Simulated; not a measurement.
# GeSe (model structure) sheet: optical absorption, part 2 of 2

Aim: how much light one layer of GeSe (model structure) absorbs, and at which energies. The structure is a model built here, which may or may not match a known phase.

DFT, PBE, plane-wave PAW, default files, scalar-relativistic, independent-particle optical response without local fields.

So far: The starting structure; Relaxation.

In doubt: the program warns that the response may not be converged on this k-mesh (step 5), which bears on dielectric and field responses.

### 3. Ground state and bands

The self-consistent density comes first; it also tells whether there is a gap, which decides the occupations and the need for a Drude term.

This step: DFT, PBE, plane-wave PAW, default files, scalar-relativistic, ground state.

The cell differs from the one that the last finished run ended in (c 29.484 → 17.600 Å).

input.yaml

```yaml
crystal:
  lattice:
    - [4.2799981158, 0.0, 0.0]
    - [0.0, 3.9731771839, 0.0]
    - [0.0, 0.0, 17.6]
  atoms:
    - { symbol: Se, position: [0.1084346514, 0.0, 0.4260910677] }
    - { symbol: Se, position: [0.6084346514, 0.5, 0.5739089323] }
    - { symbol: Ge, position: [0.0215653486, 0.0, 0.5688467425] }
    - { symbol: Ge, position: [0.5215653486, 0.5, 0.4311532575] }
kpoints:
  mp_grid: { grid: [6, 7, 1] }
  band_path:
    path:
      - [0.0, 0.0, 0.0]
      - [-0.5, 0.0, 0.0]
      - [-0.5, -0.5, 0.0]
      - [0.0, -0.5, 0.0]
      - [0.0, 0.0, 0.0]
      - [-0.5, -0.5, 0.0]
    npoints: 12
scf:
  occupations: { method: fermi_dirac, width: 0.05 }
  n_extra_bands: 8
hamiltonian:
  xc: pbe
  pseudopotentials: { kind: paw }
output:
  forces: true
  stress: true
  populations: true
  write_bands: true
  write_density: true
  write_potential: true
  elf: true
  volumetric_format: npy
```

Command:

```sh
$ dft run input.yaml --threads 4 --pin off --max-ram 8192MiB --backend cpu --events-out ev --progress --plain --runs-dir out
```

Numbers of over 12 decimals in the logs are rounded to 6 here.

Log:

```text
[...]
Crystal: 4 atoms, lattice volume = 299.291 Å³
Basis set: ecut = 420 eV, 5853 PW (Γ), exchange–correlation on 60×54×240 points (8 copies of the dense FFT grid, shifted against one another)
Bands: 38, of which v1, the nominal top of the filled ones, is band 30 counted from 1 (29 counted from 0)
Symmetry: 4 space group operations
[...]
k-points: 16 of 42 (time reversal used)
[...]
SCF iter   1: F=—  HF=-19528.940025 eV  |F-HF|=—  |Δ(HF+E_count)|=         —  Δρ=1.31e-3  dr2=2.07e-2  ethr=1.77e-3  ⟨swp⟩=7.5  Hψ=2565  notcnv=0  defer=4
[...]
SCF iter   7: F=-19528.934185 eV  HF=-19528.934185 eV  |F-HF|=5.54e-8  |Δ(HF+E_count)|=   3.84e-8  Δρ=1.36e-6  dr2=4.16e-9  ethr=1.67e-10  ⟨swp⟩=15.6  Hψ=4114  notcnv=0
SCF 1 converged in 7 iterations: F = -19528.934185 eV  dr2 = 4.16e-9
[...]
NSCF: frozen V_eff on 61 k-points
WARN: The input density's exchange-correlation potential varies sharply where the density is thin. Do not read a vacuum level from v_tot or v_xc, or from such a field of the output density. On a cell that repeats whose density bears no net charge and no dipole along the vacuum's axis use v_es (v_loc + v_h of the components); under efield.dipole_correction with no amplitude use v_es + v_field, which holds any external [...]
SCF converged after 7 iterations
Free energy (F): -19528.934185 eV
[...]
Internal energy: -19528.934185 eV  (E = F + TS)
E sigma→0 (E₀):  -19528.934185 eV
Entropy (-TS):   -0.000000 eV (-0.000 meV/atom)
Fermi energy:    0.007671 eV
[...]
--- Forces (eV/Å), atoms counted from 1 ---
  atom   1  Se    -0.00079380    -0.00000000     0.00204559
  atom   2  Se    -0.00079380    -0.00000000    -0.00204559
  atom   3  Ge     0.00079650     0.00000000    -0.00498441
  atom   4  Ge     0.00079650     0.00000000     0.00498441
  max |Σ_I F_I| component: 5.42e-6 eV/Å
--- Stress (GPa, compression-positive) ---
        0.004470      -0.000000       0.000000
       -0.000000      -0.000826       0.000000
        0.000000       0.000000      -0.009227
  P = ⅓ Tr σ = -0.0019 GPa (-0.019 kbar)
--- Band table (eV; the first three rows and the last of 16) ---
  k-point 0: bands = [... 26 lower, -3.7069, -2.3300, -2.3264, -1.2513, 1.1082, 2.2795, 2.9277, 3.5613, ... 4 higher]
  k-point 1: bands = [... 26 lower, -3.5508, -2.4716, -1.8699, -1.3141, 1.1426, 2.4951, 2.7923, 2.9075, ... 4 higher]
  k-point 2: bands = [... 26 lower, -3.1575, -2.3752, -1.5598, -1.2900, 1.2399, 1.3555, 1.8492, 2.5827, ... 4 higher]
  k-point 15: bands = [... 26 lower, -4.0313, -4.0313, -2.3096, -2.3096, 2.6624, 2.6624, 4.5471, 4.5471, ... 4 higher]
--- Löwdin populations: 4 sites ---
  site symbol       q [e]
     0     Se     16.1289
     1     Se     16.1289
     2     Ge     13.8031
     3     Ge     13.8031
  spilling = 0.002267 (of n_electrons = 60.000000)
```

The job ended after 8.8 s (4 threads of Intel Xeon Platinum 8488C (Sapphire Rapids), shared host; peak memory 0.95 GiB).

In the SCF lines HF is the Harris–Foulkes energy and dr2 the Hartree energy of the density residual, in eV; the loop may stop once dr2 is under the threshold and the program's other checks hold. Hψ counts applications of the Hamiltonian.

Numbers from this step:

* free energy: -19528.9342 eV
* Fermi energy: 0.007671 eV
* gap by band count: 1.362 eV
* electrons: 60
* symmetry operations: 4
* gap on the path: 1.189 eV
* least direct gap on the path: 1.198 eV

There is a gap, 1.19 eV on the path, so no carriers' term is needed. The cell is left with forces up to 0.01 eV/Å after its relaxation.

Electronic bands along the path, in eV, zero at the Fermi level; v1 is the highest filled band, c1 the lowest empty one:

| point | v4 | v3 | v2 | v1 | c1 | c2 | c3 | c4 |
| --- | --- | --- | --- | --- | --- | --- | --- | --- |
| Γ | -3.71 | -2.34 | -2.33 | -1.26 | 1.10 | 2.27 | 2.92 | 3.55 |
| halfway | -3.08 | -2.19 | -1.66 | -1.19 | 1.31 | 1.55 | 2.26 | 2.50 |
| X | -2.47 | -2.47 | -0.96 | -0.96 | 1.07 | 1.07 | 1.79 | 1.79 |
| halfway | -3.26 | -3.26 | -1.94 | -1.94 | 2.40 | 2.40 | 3.00 | 3.00 |
| S | -4.18 | -4.18 | -2.31 | -2.31 | 2.66 | 2.66 | 4.60 | 4.60 |
| halfway | -3.42 | -3.42 | -2.10 | -2.10 | 2.24 | 2.24 | 2.84 | 2.84 |
| Y | -2.65 | -2.65 | -1.35 | -1.35 | 0.94 | 0.94 | 1.37 | 1.37 |
| halfway | -3.27 | -2.41 | -1.49 | -1.44 | 1.27 | 1.53 | 2.11 | 2.79 |
| Γ | -3.71 | -2.34 | -2.33 | -1.26 | 1.10 | 2.27 | 2.92 | 3.55 |
| halfway | -3.42 | -2.43 | -1.88 | -1.02 | 1.14 | 1.75 | 1.97 | 3.58 |
| S | -4.18 | -4.18 | -2.31 | -2.31 | 2.66 | 2.66 | 4.60 | 4.60 |

Valence density in the ca plane at fractional y = 0.000, with atoms of Se and Ge within 0.2 Å of it. It is the smooth field of the valence electrons, not physical close to the nuclei.

Values in e/Å³, 6 rows by 16 columns, each cell a mean:
```
 0  0  0  0  0  0  1  0  1  4  0  0  0  0  0  0
 0  0  0  0  0  0  0  0  0  0  0  0  0  0  0  0
 0  0  0  0  0  0  0  0  0  0  0  0  0  0  0  0
 0  0  0  0  0  0  0  0  0  0  0  0  0  0  0  0
 0  0  0  0  0  0  4  3  0  1  0  0  0  0  0  0
 0  0  0  0  0  0 10  6  4 14  0  0  0  0  0  0
```
Atoms in or near the plane, at fractional coordinates: Se at (0.43, 0.11), Ge at (0.57, 0.02).

Electrostatic potential energy in the ca plane at fractional y = 0.000, with atoms of Se and Ge within 0.2 Å of it. With pseudopotentials it is smooth inside the atoms' cores, unlike the true potential.

Ten even steps from '0' (-22 eV) to '9' (4 eV), each cell a mean:
```
99999999999999998411476100048999999999999999
99999999999999999877898521378999999999999999
99999999999999999999999877889999999999999999
99999999999999999999999999999999999999999999
99999999999999999999999999999999999999999999
99999999999999999988999999999999999999999999
99999999999999998633689888899999999999999999
99999999999999996122168632489999999999999999
99999999999999994155146100058999999999999999
99999999999999995144056000028999999999999999
```
Atoms in or near the plane, at fractional coordinates: Se at (0.43, 0.11), Ge at (0.57, 0.02).

### 4. Spectrum

With the density converged, the vertical transitions are summed over the zone.

This step: DFT, PBE, plane-wave PAW, default files, scalar-relativistic, independent-particle optical response without local fields.

input.yaml, the sections that differ from step 3:

```yaml
kpoints:
  mp_grid: { grid: [6, 7, 1] }
scf:
  occupations: { method: fixed }
output:
  optics:
    e_range: [0, 15]
    de: 0.05
    sigma: 0.1
    nscf_kmesh: { grid: [12, 12, 1] }
    bands: { spectra_wanted_up_to: 15 }
# crystal, hamiltonian: as in step 3
```

Log:

```text
[...]
Crystal: 4 atoms, lattice volume = 299.291 Å³
Basis set: ecut = 420 eV, 5853 PW (Γ)
Bands: 36, of which v1, the nominal top of the filled ones, is band 30 counted from 1 (29 counted from 0)
Symmetry: 4 space group operations
[...]
k-points: 16 of 42 (time reversal used)
[...]
SCF iter   1: F=—  HF=-19528.939896 eV  |F-HF|=—  |Δ(HF+E_count)|=         —  Δρ=1.31e-3  dr2=2.12e-2  ethr=1.77e-3  ⟨swp⟩=5.1  Hψ=1925  notcnv=0  defer=59
[...]
SCF iter  10: F=-19528.934140 eV  HF=-19528.934140 eV  |F-HF|=3.64e-12  |Δ(HF+E_count)|=  7.68e-10  Δρ=3.30e-8  dr2=2.97e-12  ethr=1.00e-12  ⟨swp⟩=10.0  Hψ=2600  notcnv=0
SCF 1 converged in 10 iterations: F = -19528.934140 eV  dr2 = 2.97e-12
[...]
output.optics: what the bands over the 95 summed would add to eps1, eps2 and the energy-loss function is held between a lower and an upper bound (6 Lanczos steps). eps1, eps2 and their loss function (loss_summed_bands) are given on every row as the summed bands alone make them. Along an axis, on a row where the two bounds hold the loss function to about 1 % of the greater of itself and 0.5 % of |1/eps|, its cell (loss_completed) is given, with the completed eps1 and eps2 that it is formed of (a cell that is left empty reads nan in the table and null in the record). The two bounds hold it so along every axis on all 301 rows up to 15.000 eV. [rest of the remark cut]
SCF converged after 10 iterations
Free energy (F): -19528.934140 eV
[...]
Internal energy: -19528.934140 eV  (E = F + TS)
E sigma→0 (E₀):  -19528.934140 eV
Fermi energy:    -0.673226 eV
[...]
--- Band table (eV; the first three rows and the last of 16) ---
  k-point 0: bands = [... 26 lower, -3.7069, -2.3300, -2.3263, -1.2513, 1.1084, 2.2795, 2.9277, 3.5603, ... 2 higher]
  k-point 1: bands = [... 26 lower, -3.5508, -2.4716, -1.8699, -1.3141, 1.1428, 2.4952, 2.7924, 2.9075, ... 2 higher]
  k-point 2: bands = [... 26 lower, -3.1575, -2.3752, -1.5598, -1.2900, 1.2399, 1.3556, 1.8492, 2.5828, ... 2 higher]
  k-point 15: bands = [... 26 lower, -4.0313, -4.0313, -2.3096, -2.3096, 2.6625, 2.6625, 4.5471, 4.5471, ... 2 higher]
```

Run time: 69 s. Hardware: 4 threads; peak memory 2.1 GiB.

Numbers from this step:

- static polarisability along x: 9.186 Å
- onset (0.5 % absorbance, or the direct gap if higher): 1.198 eV
- strongest absorbance peak: 2.271 eV
- peak absorbance: 26.60 %
- least direct gap on the mesh: 1.198 eV
- bands summed: 95
- spectra valid up to: 20.46 eV
- program's estimate of the k-sum error in Im epsilon: 0.09 %
- electrons in the f-sum: 21.12

The absorbance of the free sheet has structure finer than the step of the table below, so its rows give means over 0.5 eV, whole bins alone (the curve runs from 0 to 15 eV). Peaks (eV: height): E ∥ x 2.25: 26.4, 3.65: 17.3, 8.20: 11.4; E ∥ y 2.20: 27.9, 3.70: 15.5, 6.00: 11.3, 8.70: 9.90.

Table of absorbance of the free sheet by photon energy; means over each step:

| photon energy (eV) | E ∥ x (%) | E ∥ y (%) |
| --- | --- | --- |
| 0.5 | 0 | 0 |
| 1.0 | 1.09 | 0.265 |
| 1.5 | 3.98 | 4.56 |
| 2.0 | 11.3 | 18.2 |
| 2.5 | 24.0 | 22.6 |
| 3.0 | 15.6 | 15.3 |
| 3.5 | 15.0 | 13.0 |
| 4.0 | 12.9 | 12.6 |
| 4.5 | 9.58 | 9.14 |
| 5.0 | 8.54 | 9.06 |
| 5.5 | 6.81 | 7.51 |
| 6.0 | 5.62 | 8.58 |
| 6.5 | 5.82 | 6.07 |
| 7.0 | 5.30 | 6.25 |
| 7.5 | 3.85 | 4.56 |
| 8.0 | 9.72 | 7.56 |
| 8.5 | 9.15 | 8.05 |
| 9.0 | 7.87 | 7.11 |
| 9.5 | 5.79 | 5.64 |
| 10.0 | 5.41 | 5.23 |
| 10.5 | 4.44 | 3.55 |
| 11.0 | 4.64 | 3.67 |
| 11.5 | 4.02 | 3.34 |
| 12.0 | 3.37 | 3.02 |
| 12.5 | 2.83 | 2.74 |
| 13.0 | 2.87 | 2.60 |
| 13.5 | 2.19 | 2.16 |
| 14.0 | 2.12 | 2.17 |
| 14.5 | 2.33 | 2.14 |

Im polarisability per area against photon energy; read off at these points:

| photon energy (eV) | E ∥ x (Å) | E ∥ y (Å) |
| --- | --- | --- |
| 0.50 | 0 | 0 |
| 1.00 | 0.125 | 0.0122 |
| 1.25 | 6.27 | 2.15 |
| 1.50 | 4.07 | 4.62 |
| 2.00 | 6.58 | 16.0 |
| 2.20 | 24.2 | 28.9 |
| 2.25 | 26.1 | 28.0 |
| 2.50 | 21.4 | 19.1 |
| 3.00 | 8.69 | 9.90 |
| 3.50 | 7.23 | 6.02 |
| 3.65 | 9.10 | 7.72 |
| 4.00 | 5.66 | 5.52 |
| 4.50 | 3.57 | 3.42 |
| 5.00 | 2.88 | 3.15 |
| 5.50 | 2.03 | 2.19 |
| 6.00 | 1.47 | 3.34 |
| 6.50 | 1.45 | 1.48 |
| 7.00 | 1.22 | 1.45 |
| 7.50 | 0.760 | 0.921 |
| 8.00 | 2.46 | 1.89 |
| 8.50 | 1.69 | 1.50 |
| 9.00 | 1.50 | 1.23 |
| 9.50 | 0.961 | 0.947 |
| 10.00 | 0.864 | 0.926 |
| 10.50 | 0.656 | 0.527 |
| 11.00 | 0.675 | 0.526 |
| 11.50 | 0.588 | 0.462 |
| 12.00 | 0.453 | 0.410 |
| 12.50 | 0.349 | 0.337 |
| 13.00 | 0.400 | 0.353 |
| 13.50 | 0.267 | 0.262 |
| 14.00 | 0.246 | 0.244 |
| 14.50 | 0.271 | 0.235 |
| 15.00 | 0.248 | 0.220 |

The Re polarisability per area by photon energy:

| photon energy (eV) | E ∥ x (Å) | E ∥ y (Å) |
| --- | --- | --- |
| 0.0 | 9.19 | 9.82 |
| 0.5 | 9.69 | 10.3 |
| 1.0 | 12.8 | 12.6 |
| 1.5 | 10.6 | 16.3 |
| 2.0 | 19.4 | 19.1 |
| 2.5 | 1.36 | -2.13 |
| 3.0 | -3.48 | -4.77 |
| 3.5 | -1.25 | -1.76 |
| 4.0 | -4.30 | -3.96 |
| 4.5 | -3.61 | -3.28 |
| 5.0 | -2.63 | -2.19 |
| 5.5 | -2.71 | -2.48 |
| 6.0 | -1.80 | -2.00 |
| 6.5 | -1.47 | -1.75 |
| 7.0 | -1.43 | -1.74 |
| 7.5 | -0.689 | -1.21 |
| 8.0 | -0.335 | -0.760 |
| 8.5 | -1.05 | -0.782 |
| 9.0 | -1.78 | -1.47 |
| 9.5 | -1.25 | -1.30 |
| 10.0 | -1.38 | -1.56 |
| 10.5 | -1.05 | -1.16 |
| 11.0 | -1.06 | -1.02 |
| 11.5 | -1.10 | -1.02 |
| 12.0 | -0.934 | -0.879 |
| 12.5 | -0.874 | -0.840 |
| 13.0 | -0.826 | -0.775 |
| 13.5 | -0.712 | -0.676 |
| 14.0 | -0.628 | -0.642 |
| 14.5 | -0.612 | -0.634 |
| 15.0 | -0.554 | -0.556 |

### 5. Static response with local fields

A static field by perturbation theory: the induced potential is included, and the Born charges come with it.

This step: DFT, PBE, plane-wave PAW, default files, scalar-relativistic, static field response by perturbation theory with local fields.

input.yaml, the sections that differ from step 4:

```yaml
crystal:
  lattice:
    - [4.2799981158, 0.0, 0.0]
    - [0.0, 3.9731771839, 0.0]
    - [0.0, 0.0, 17.6]
  atoms:
    - { symbol: Se, position: [0.1084346514, 0.0, 0.4260910677] }
    - { symbol: Se, position: [0.6084346514, 0.5, 0.5739089323] }
    - { symbol: Ge, position: [0.0215653486, 0.0, 0.5688467425] }
    - { symbol: Ge, position: [0.5215653486, 0.5, 0.4311532575] }
  periodic: [true, true, false]
dielectric: {}
# kpoints, scf, hamiltonian: as in step 4
# output: removed
```

Log:

```text
[...]
Warning: crystal.symmetry: narrowed to the stabiliser of the run's FFT grids — unitary ops 4 → 2. A dielectric: run reduces its k-points by its symmetry operations and, unless it solves one direction alone, fills in the field directions that it does not solve by them, which is exact only for operations that map its FFT grids onto themselves: under any other, a row that it fills in would bear another direction's share of the grids' error, or an atom's Born charges a like atom's. Excluded: 2 operations. The run can therefore solve more perturbations, solve them on more k-points, or both, and cost more. [rest of the remark cut]
[...]
Crystal: 4 atoms, lattice volume = 493.205 Å³
Basis set: ecut = 420 eV, 9639 PW (Γ), exchange–correlation on 60×54×400 points (8 copies of the dense FFT grid, shifted against one another)
Bands: 36, of which v1, the nominal top of the filled ones, is band 30 counted from 1 (29 counted from 0)
Symmetry: 4 space group operations
k-points: 22 of 42 (irreducible under 1 space group operation, time reversal used)
[...]
SCF iter   1: F=—  HF=-19528.942120 eV  |F-HF|=—  |Δ(HF+E_count)|=         —  Δρ=1.02e-3  dr2=2.18e-2  ethr=1.77e-3  ⟨swp⟩=6.5  Hψ=2900  notcnv=0  defer=86
[...]
SCF iter   9: F=-19528.934184 eV  HF=-19528.934184 eV  |F-HF|=1.00e-9  |Δ(HF+E_count)|=   1.49e-8  Δρ=1.40e-7  dr2=6.05e-11  ethr=1.00e-12  ⟨swp⟩=16.4  Hψ=4583  notcnv=0
SCF 1 converged in 9 iterations: F = -19528.934184 eV  dr2 = 6.05e-11
[...]
DFPT response loops at Γ: preconditioner auto → none (the input reference at scf.mixing.eps_inf says where Resta's filter doesn't serve); β = 0.50; Broyden in place of MSR1
── the response to a field inside a basis, on 14×16×1 k-points: an SCF that follows is theirs, and a resumed run solves both again ──
Bands: 31, of which v1, the nominal top of the filled ones, is band 30 counted from 1 (29 counted from 0)
k-points: 56 of 224 (irreducible under 2 space group operations, time reversal used)
[...]
Eigensolver: Dense (56 Hₖ)
SCF iter   1: F=—  HF=-19528.905791 eV  |F-HF|=—  |Δ(HF+E_count)|=         —  Δρ=9.37e-5  dr2=4.03e-5  ethr=1.00e-1
[...]
SCF iter   4: F=-19528.905798 eV  HF=-19528.905798 eV  |F-HF|=1.01e-7  |Δ(HF+E_count)|=   5.44e-7  Δρ=2.70e-6  dr2=2.87e-8  ethr=1.76e-9
SCF 1 converged in 4 iterations: F = -19528.905798 eV  dr2 = 2.87e-8
[...]
WARN: field response: inside a basis, on 14×16×1 points, no mesh in reach settles it: take ε∞, Z* and everything formed from them with what they may err, as stated (eps_inf_uncertainty, zstar_uncertainty_e), and compare with field_mesh: kpoints on a denser kpoints.mp_grid
SCF converged after 9 iterations
Free energy (F): -19528.934184 eV
[...]
Internal energy: -19528.934184 eV  (E = F + TS)
E sigma→0 (E₀):  -19528.934184 eV
Fermi energy:    -4.721306 eV
[...]
--- Band table (eV; the first three rows and the last of 22) ---
  k-point 0: bands = [... 26 lower, -7.7549, -6.3780, -6.3744, -5.2994, -2.9400, -1.7685 (-1.7685°), -1.1202 (-1.1202°), -0.4722 (-0.4722°), ... 2 higher]
  k-point 1: bands = [... 26 lower, -7.5989, -6.5197, -5.9180, -5.3622, -2.9056, -1.5529 (-1.5529°), -1.2558 (-1.2558°), -1.1406 (-1.1406°), ... 2 higher]
  k-point 2: bands = [... 26 lower, -7.2056, -6.4233, -5.6079, -5.3381, -2.8082, -2.6927, -2.1989, -1.4653, ... 2 higher]
  k-point 21: bands = [... 26 lower, -8.0794, -8.0794, -6.3577, -6.3577, -1.3856, -1.3856, 0.4990, 0.4990, ... 2 higher]
  ° read free of the cell's end (the report's vacuum.weakly_bound_levels)
--- Dielectric response (ions clamped): 3 representative field directions + reference, inside a basis on a mesh of 224 k-points (Σ response iterations 18) ---
  ε∞ (high-frequency dielectric tensor):
        4.694888    -0.000000     0.000000
       -0.000000     5.074226     0.000000
        0.000000     0.000000     1.175056
  α∞ (the layer's polarisability for a field applied outside it; Å, Gaussian; ε∞ is over the cell's 29.003 Å):
        8.527803    -0.000000     0.000000
       -0.000000     9.403315     0.000000
        0.000000     0.000000     0.404028
  Born effective charges Z* (e; rows j = field, columns β = displacement):
    site 0:
        -3.11738    0.00000    0.56006
         0.00000   -4.18796   -0.00000
         0.03549   -0.00000   -0.17250
    site 1:
        -3.11738    0.00000   -0.56006
         0.00000   -4.18796    0.00000
        -0.03549    0.00000   -0.17250
    site 2:
         3.11738   -0.00000   -0.86666
        -0.00000    4.18796    0.00000
        -0.02107    0.00000    0.17250
    site 3:
         3.11738   -0.00000    0.86666
        -0.00000    4.18796   -0.00000
         0.02107   -0.00000    0.17250
  Z* charge neutrality: 4.431e-3 e pre-enforcement
  solved inside a basis spanned on kpoints, on 14×16×1 k-points, which do not settle them: ε∞ is read to err by 4.5e-2, Z* by 4.2e-2 e (field_mesh: kpoints solves on kpoints); Z* is corrected for what the basis lacks
```

Wall time 1.8 min (4 threads); peak memory 2.5 GiB; 6.7 min of CPU time.

This step gave:

```
static polarisability along x : 8.528 Å
```

Polarisability per area with local fields (Å):

```
8.53 0.00 0.00
0.00 9.40 0.00
0.00 0.00 0.40
```

Diagonal elements. Born, by row:

| atom | Z*xx (e) | Z*yy (e) | Z*zz (e) |
| --- | --- | --- | --- |
| Se1 | -3.117 | -4.188 | -0.173 |
| Se2 | -3.117 | -4.188 | -0.173 |
| Ge3 | 3.117 | 4.188 | 0.173 |
| Ge4 | 3.117 | 4.188 | 0.173 |

The principal values of the polarisability per area with local fields are 0.40, 8.53 and 9.40 Å.

### 6. Outcome

| Item | Value |
| --- | --- |
| gap on the path | 1.19 eV |
| least direct gap on the path | 1.20 eV |
| static polarisability along x | 9.19 Å |
| onset (0.5 % absorbance, or the direct gap if higher) | 1.20 eV |
| strongest absorbance peak | 2.27 eV |
| peak absorbance | 26.6 % |
| static polarisability along x (static response with local fields) | 8.53 Å |

At this level (PBE, independent particles) the GeSe sheet has a static in-plane polarisability of 9.19 Å (8.53 Å with local fields) and absorbs 26.4 % of green light at normal incidence (E ∥ x). The gap on the path, 1.19 eV, is indirect by a hair: the least direct gap lies 9 meV higher. Lines 0.1 eV wide carry a tail of absorption under the direct gap, past the threshold already at 1.06 eV. In the base run the highest peak of the absorbance is 26.6 % of normally incident light, at 2.27 eV (E ∥ x, up to 15 eV). With local fields and the functional's kernel the static response is 8.53 against 9.19 for independent particles (-7 %). In the base spectrum excitons and phonon-assisted transitions are missing, and so are local fields; PBE gaps are as a rule too small, which pulls the onset down and the polarisability up. In the base run ε includes the program's bounded estimate of what the bands above those summed add. In the base run the cell is 17.6 Å high, and the in-plane polarisability is (ε − 1) times that height over 4π; a run in another cell uses its own height.

[Logs are printed without paths, hosts, clocks, repeated set-up lines and the standing remarks that a program may print on its own settings, such as how far it seeks lower states.]

[Hosts, paths, dates, database ids (printed as entryN), source tags and the programs' standing remarks are cut or masked in the printed files.]
